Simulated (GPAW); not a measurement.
**CdF2: optical spectrum from first principles**

Wanted: where CdF2 starts to absorb, how strongly, and its refractive index.

Program: GPAW 26.7.0. Level of theory: DFT, LDA, plane-wave PAW (GPAW data sets), scalar-relativistic, RPA, optical limit. Results are calculated unless marked as measured.

This is a report of a sequence of runs, with most program output left out.

## 1. Set-up

The structure is cubic, space group Fm-3m (No. 225). Conventional cell: a = 5.388 Å, b = 5.388 Å, c = 5.388 Å, α = 90.00°, β = 90.00°, γ = 90.00°. Cd has 8 F at 2.33 Å nearest. F has 4 Cd at 2.33 Å nearest. Farther neighbours and most contacts between anions are not listed.

## 2. Ground state

First the ground state: is it a metal or has it a gap?

This step: DFT, LDA, plane-wave PAW (GPAW data sets), scalar-relativistic, ground state (GPAW 26.7.0).

File gs.py:

```python
from ase import Atoms
from ase.dft.bandgap import bandgap
from gpaw import GPAW, PW, FermiDirac

atoms = Atoms(['Cd', 'F', 'F'],
              cell=[[0.000000000000, 2.694000000000, 2.694000000000],
                    [2.694000000000, 0.000000000000, 2.694000000000],
                    [2.694000000000, 2.694000000000, 0.000000000000]],
              scaled_positions=[[0.000000000000, 0.000000000000, 0.000000000000],
                                [0.750000000000, 0.750000000000, 0.750000000000],
                                [0.250000000000, 0.250000000000, 0.250000000000]],
              pbc=[True, True, True])
atoms.calc = GPAW(mode=PW(500), xc='LDA', kpts={'size': (7, 7, 7), 'gamma': True},
                  occupations=FermiDirac(0.05), maxiter=150, txt='gs.txt')
print('energy (eV)', atoms.get_potential_energy())
print('Fermi level (eV)', atoms.calc.get_fermi_level())
print('valence electrons', atoms.calc.get_number_of_electrons())
print('gap (eV)', bandgap(atoms.calc, output=None)[0])
print('direct gap (eV)', bandgap(atoms.calc, direct=True, output=None)[0])
atoms.calc.write('gs.gpw')
```

Command:

```bash
$ OMP_NUM_THREADS=1 python gs.py
```

Wall time 5.7 s (1 thread of Arm Neoverse V2, shared host); peak memory 0.13 GiB.

Numbers from this step:

```
energy                 : -12.62 eV
Fermi energy           : 2.466 eV
gap on the k-mesh      : 2.832 eV
direct gap on the mesh : 3.218 eV
electrons              : 26
```

There is a gap, 2.83 eV on this mesh (points off the mesh can give less), so no carriers' term is needed.

## 3. Bands for the response

The response needs many more empty bands than the density does.

This step: DFT, LDA, plane-wave PAW (GPAW data sets), scalar-relativistic, bands at fixed density (GPAW 26.7.0).

File nscf.py:

```python
from ase.dft.bandgap import bandgap
from gpaw import GPAW, FermiDirac

calc = GPAW('gs.gpw').fixed_density(kpts={'size': (16, 16, 16), 'gamma': True}, nbands=40, convergence={'bands': 34},
                                    occupations=FermiDirac(0.001), txt='nscf.txt')
print('gap (eV)', bandgap(calc, output=None)[0])
print('direct gap (eV)', bandgap(calc, direct=True, output=None)[0])
print('top band over the Fermi level (eV)', min(calc.get_eigenvalues(kpt=k)[33] for k in range(len(calc.get_ibz_k_points()))) - calc.get_fermi_level())
calc.write('full.gpw', mode='all')
```

Command:

```bash
$ OMP_NUM_THREADS=1 python nscf.py
```

Run time: 1.8 min. Hardware: 1 thread; peak memory 0.27 GiB.

Read-outs, printed or worked out from the files:

| Property | Result |
| --- | --- |
| gap on the k-mesh | 2.775 eV |

## 4. Dielectric function, RPA

Transitions between filled and empty bands, summed over the zone, give the optical response, so mesh, band count and broadening shape it.

The induced potential is part of this response.

This step: DFT, LDA, plane-wave PAW (GPAW data sets), scalar-relativistic, RPA, optical limit (GPAW 26.7.0).

File df.py:

```python
from gpaw.response.df import DielectricFunction

df = DielectricFunction('full.gpw', frequencies={'type': 'nonlinear', 'domega0': 0.03, 'omega2': 8},
                        ecut=50,
                        eta=0.15,
                        nbands=34,
                        txt='df.txt')
for direction in ['x']:
    df.get_dielectric_function(xc='RPA', direction=direction, filename=f'df_{direction}.csv')
```

Command:

```bash
$ OMP_NUM_THREADS=1 python df.py
```

Wall time 13 s (1 thread); peak memory 0.24 GiB.

Numbers from this step:

```
electronic dielectric constant ε∞, mean over x, y and z (by symmetry where fewer were run) : 2.760
main peak of Im epsilon, first axis                                                        : 9.906 eV
centre of weight of the strongest loss peak in the window                                  : 16.37 eV
```

Some rows of df_x.csv (energy; Re and Im without local fields; Re and Im with them):

```text
0.000000, 2.819657, -0.000000, 2.760101, -0.000000
0.555532, 2.828075, 0.004604, 2.768407, 0.004544
1.143969, 2.856541, 0.010134, 2.796505, 0.010007
1.768324, 2.913699, 0.017934, 2.852975, 0.017729
2.431988, 3.019817, 0.031951, 2.957974, 0.031645
3.138794, 3.242463, 0.077249, 3.178829, 0.076770
3.893091, 3.630614, 0.506831, 3.563782, 0.504474
4.699832, 3.358562, 1.049314, 3.292082, 1.045949
5.564682, 3.041243, 1.294998, 2.972470, 1.294822
6.494155, 2.623885, 1.442001, 2.545198, 1.448809
7.495775, 2.436768, 1.269936, 2.333759, 1.265642
8.578281, 2.831753, 1.277241, 2.748713, 1.231277
9.751884, 2.716225, 2.632029, 2.595416, 2.617467
11.028587, 1.904867, 1.182831, 1.697913, 1.152745
12.422601, 1.735522, 1.776730, 1.459245, 1.609987
13.950874, 0.619781, 2.520992, 0.668775, 2.264010
15.633783, 0.567030, 1.185285, 0.593804, 1.069521
17.496047, 0.604007, 1.115228, 0.860390, 0.960069
19.567954, 1.206288, 0.794794, 1.169771, 0.721349
```

The Im ε, E ∥ x has structure finer than the step of the table below, so its rows give means over 0.5 eV, whole bins alone (the curve runs from 0 to 19.9 eV). Peaks (eV: height): 6.44: 1.48, 9.89: 2.79, 12.02: 2.30, 13.34: 2.52.

Values under the direct gap are tails of Lorentzian lines. Im ε, E ∥ x against photon energy; means over each step:

photon energy (eV), Im ε, E ∥ x and a bar:
```
      0.5       0.00 
      1.0       0.01 
      1.5       0.01 
      2.0       0.02 
      2.5       0.03 
      3.0       0.06 #
      3.5       0.20 ##
      4.0       0.63 #######
      4.5       0.99 ###########
      5.0       1.19 ##############
      5.5       1.28 ###############
      6.0       1.31 ###############
      6.5       1.38 ################
      7.0       1.35 ###############
      7.5       1.27 ##############
      8.0       1.08 ############
      8.5       1.18 #############
      9.0       1.43 ################
      9.5       2.11 ########################
     10.0       2.63 ##############################
     10.5       1.82 #####################
     11.0       1.22 ##############
     11.5       1.48 #################
     12.0       2.14 ########################
     12.5       1.68 ###################
     13.0       2.14 ########################
     13.5       2.45 ############################
     14.0       2.23 #########################
     14.5       1.76 ####################
     15.0       1.20 ##############
     15.5       1.07 ############
     16.0       1.00 ###########
     16.5       0.72 ########
     17.0       0.84 ##########
     17.5       0.94 ###########
     18.0       0.88 ##########
     18.5       0.85 ##########
     19.0       0.70 ########
     19.5       0.72 ########
```

Re ε, E ∥ x against photon energy:

```tsv
photon energy (eV)	Re ε, E ∥ x
0	2.76
1	2.79
2	2.88
3	3.12
4	3.57
5	3.08
6	2.68
7	2.50
8	2.39
9	2.77
10	1.82
11	1.65
12	1.90
13	1.82
14	0.627
15	0.353
16	0.556
17	0.991
18	0.896
19	0.887
```

Table of refractive index n and extinction k by photon energy:

```tsv
photon energy (eV)	n	k
0.0	1.66	0
0.5	1.66	0.00122
1.0	1.67	0.00256
1.5	1.68	0.00418
2.0	1.70	0.00636
2.5	1.72	0.00980
3.0	1.77	0.0172
3.5	1.84	0.0488
4.0	1.90	0.169
4.5	1.84	0.278
5.0	1.79	0.334
5.5	1.76	0.353
6.0	1.68	0.385
6.5	1.65	0.437
7.0	1.64	0.430
7.5	1.58	0.400
8.0	1.58	0.327
8.5	1.69	0.350
9.0	1.71	0.412
9.5	1.82	0.577
10.0	1.59	0.850
10.5	1.28	0.701
11.0	1.35	0.429
11.5	1.53	0.466
12.0	1.56	0.728
12.5	1.38	0.569
13.0	1.52	0.704
13.5	1.38	0.893
14.0	1.21	0.918
14.5	0.974	0.911
15.0	0.891	0.664
15.5	0.949	0.564
16.0	0.934	0.563
16.5	0.924	0.378
17.0	1.07	0.395
17.5	1.04	0.463
18.0	1.04	0.422
18.5	0.992	0.427
19.0	1.00	0.346
19.5	1.11	0.313
```

The loss function −Im 1/ε at q → 0, E ∥ x has structure finer than the step of the table below, so its rows give means over 0.5 eV, whole bins alone (the curve runs from 0 to 19.9 eV). Peaks (eV: height): 10.59: 0.403, 16.23: 0.872, 18.50: 0.623.

Values under the direct gap are tails of Lorentzian lines. The loss function −Im 1/ε at q → 0, E ∥ x by energy loss; means over each step:

energy loss (eV), loss function −Im 1/ε at q → 0, E ∥ x and a bar:
```
      0.5      0.001 
      1.0      0.001 
      1.5      0.002 
      2.0      0.003 
      2.5      0.004 
      3.0      0.006 
      3.5      0.017 #
      4.0      0.049 ##
      4.5      0.081 ###
      5.0      0.107 ####
      5.5      0.123 #####
      6.0      0.141 #####
      6.5      0.159 ######
      7.0      0.167 #######
      7.5      0.178 #######
      8.0      0.156 ######
      8.5      0.135 #####
      9.0      0.144 ######
      9.5      0.160 ######
     10.0      0.255 ##########
     10.5      0.380 ###############
     11.0      0.294 ###########
     11.5      0.218 ########
     12.0      0.269 ##########
     12.5      0.315 ############
     13.0      0.270 ###########
     13.5      0.334 #############
     14.0      0.415 ################
     14.5      0.573 ######################
     15.0      0.763 ##############################
     15.5      0.729 ############################
     16.0      0.769 ##############################
     16.5      0.703 ###########################
     17.0      0.508 ####################
     17.5      0.567 ######################
     18.0      0.567 ######################
     18.5      0.602 #######################
     19.0      0.542 #####################
     19.5      0.409 ################
```

The Im ε, E ∥ x has structure finer than the step of the table below, so its rows give means over 0.5 eV, whole bins alone (the curve runs from 0 to 19.9 eV). Peaks (eV: height): without local fields 6.44: 1.47, 9.89: 2.80, 12.02: 2.45, 13.34: 2.83, 17.28: 1.22; with local fields 6.44: 1.48, 9.89: 2.79, 12.02: 2.30, 13.34: 2.52.

Values under the direct gap are tails of Lorentzian lines. The Im ε, E ∥ x by photon energy; means over each step:

```tsv
photon energy (eV)	without local fields	with local fields
0.5	0.00414	0.00409
1.0	0.00872	0.00860
1.5	0.0143	0.0141
2.0	0.0220	0.0218
2.5	0.0346	0.0343
3.0	0.0644	0.0640
3.5	0.201	0.200
4.0	0.632	0.630
4.5	0.994	0.990
5.0	1.19	1.19
5.5	1.28	1.28
6.0	1.30	1.31
6.5	1.37	1.38
7.0	1.35	1.35
7.5	1.28	1.27
8.0	1.10	1.08
8.5	1.23	1.18
9.0	1.44	1.43
9.5	2.10	2.11
10.0	2.63	2.63
10.5	1.82	1.82
11.0	1.25	1.22
11.5	1.58	1.48
12.0	2.28	2.14
12.5	1.89	1.68
13.0	2.50	2.14
13.5	2.74	2.45
14.0	2.48	2.23
14.5	1.94	1.76
15.0	1.31	1.20
15.5	1.18	1.07
16.0	1.11	0.999
16.5	0.885	0.720
17.0	1.13	0.841
17.5	1.10	0.942
18.0	0.897	0.880
18.5	0.779	0.848
19.0	0.707	0.704
19.5	0.782	0.720
```

At chosen wavelengths:

```tsv
wavelength (nm)	n	k	R (%)	1/α
633	1.70	0.006	6.7	8.2 µm
450	1.74	0.013	7.3	2.8 µm
405	1.77	0.019	7.8	1.7 µm
365	1.82	0.040	8.5	729 nm
308	1.90	0.178	9.9	138 nm
248	1.79	0.334	9.3	59 nm
193	1.68	0.438	8.9	35 nm
```

Below the direct gap, k and the depth come from the tails of the Lorentzian lines, not from transitions.

Rows near the edge hang on the gap, which this functional as a rule makes too small, and phonon-assisted absorption is left out.

## 5. Outcome

```
electronic dielectric constant ε∞, mean over x, y and z (by symmetry where fewer were run) (RPA) : 2.76
main peak of Im epsilon, first axis                                                              : 9.91 eV
centre of weight of the strongest loss peak in the window, first axis                            : 16.4 eV
```

**Reading.** At this level (LDA, RPA) CdF2 has ε∞ = 2.76 and n = 1.67 at 1550 nm, and Im ε peaks at 9.9 eV. On the mesh the gap is 2.78 eV and the least direct gap 3.22 eV, so on this mesh the band edges lie at different points. Local fields change the static value along x from 2.82 to 2.76 (-2 %). Distinct maxima of Im ε, read by a parabola through the highest points, lie at 6.42 eV (1.5), 9.91 eV (2.8), 12.06 eV (2.3) and 13.37 eV (2.5). Excitons and phonon-assisted transitions are missing; LDA gaps are as a rule too small, which pulls the onset down and ε∞ up. The sum runs over mesh points, so small or evenly spaced maxima can still be ripples of the mesh. In this version of GPAW the matrix elements of the optical limit are incomplete, which can lower ε − 1 by up to a tenth where first-row anions or d states rule, and shift it by more in d metals.

[Machine, clock and banner lines and Python warnings are left out of the logs.]

[Logs are printed without paths, hosts, clocks, repeated set-up lines and the standing remarks that a program may print on its own settings, such as how far it seeks lower states.]

[Hosts, paths, dates, database ids (printed as entryN), source tags and the programs' standing remarks are cut or masked in the printed files.]
